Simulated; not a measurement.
# AlN (P6_3mc): in-plane stress against strain, fitted and tested on a withheld row

The database entry behind the starting cell differs from later determinations by our own check (inner coordinate u about 0.002 short), so it need not match the best structure at ambient conditions.

System: AlN (P6_3mc), 2 N and 2 Al in the cell. From the study “AlN (P6_3mc): modes against biaxial strain in the (0001) plane, that of a and b”.

Method: DFT LDA, scalar-relativistic, plane waves, PAW; PAW set soft_1. Settings shared by all rows: cutoff 420 eV, 9×9×6 k-mesh. The PAW files were made for PBE; the program adapts parts of them to the functional of the run, but their partial waves stay those of PBE, an approximation that was not tested in this session. Only the zone centre was solved, so an instability at another wavevector cannot show here.

Stress is positive in compression; energies are extrapolated to zero smearing, and E0 is that at rest; the axis is the normal of the plane; the edges not held and the atoms are relaxed in each cell.

Results; the value marked ? is withheld:

```csv
strain (%),in-plane stress (GPa)
-4,22.08
-3,15.94
-2,10.23
-1,?
0,0.00
1,-4.53
2,-8.68
3,-12.45
4,-15.82
```

Fit the rows given and predict the in-plane stress at strain = -1 %.

**Law.** Hooke's law makes the stress proportional to the strain at first, and higher-order elasticity bends the line, so a cubic is fitted; stress is positive in compression. In symbols, σ = c0 + c1 x + c2 x² + c3 x³, x in %, with in-plane stress in GPa.

**Fit.** Least squares on 8 rows gives c0 = -0.0061419, c1 = -4.7235, c2 = 0.19565 and c3 = -8.7946e-4.

```
strain (%)  computed      fit  computed − fit
        -4     22.08   22.075           0.005
        -3     15.94   15.949          -0.009
        -2     10.23   10.230           0.000
         0      0.00   -0.006           0.006
         1     -4.53   -4.535           0.005
         2     -8.68   -8.678          -0.002
         3    -12.45  -12.440          -0.010
         4    -15.82  -15.826           0.006
```

The slope at zero strain gives a biaxial modulus of −100 c1 = 472 GPa in the (0001) plane, that of a and b.

**Prediction.** At strain = -1 % the law predicts 4.914 GPa. The computed value is 4.92 GPa, within one unit of its last digit of the prediction. The row lies between fitted rows, so this is an interpolation. The miss is of the size of the rounding of the printed values.

Measured cost of this study's runs, whether or not they are used above (LDA, AlN, 4 atoms, k-mesh 9×9×6, cutoff 420 eV), all on 8 threads of Arm Neoverse V1, shared host:

| run | runs | wall time |
| --- | --- | --- |
| cell relaxation | 10 | 1.1 to 4 s each |
| DFPT phonons | 9 | 13 to 16 s each |

[Logs are printed without paths, hosts, clocks, repeated set-up lines and the standing remarks that a program may print on its own settings, such as how far it seeks lower states.]

[Hosts, paths, dates, database ids (printed as entryN), source tags and the programs' standing remarks are cut or masked in the printed files.]
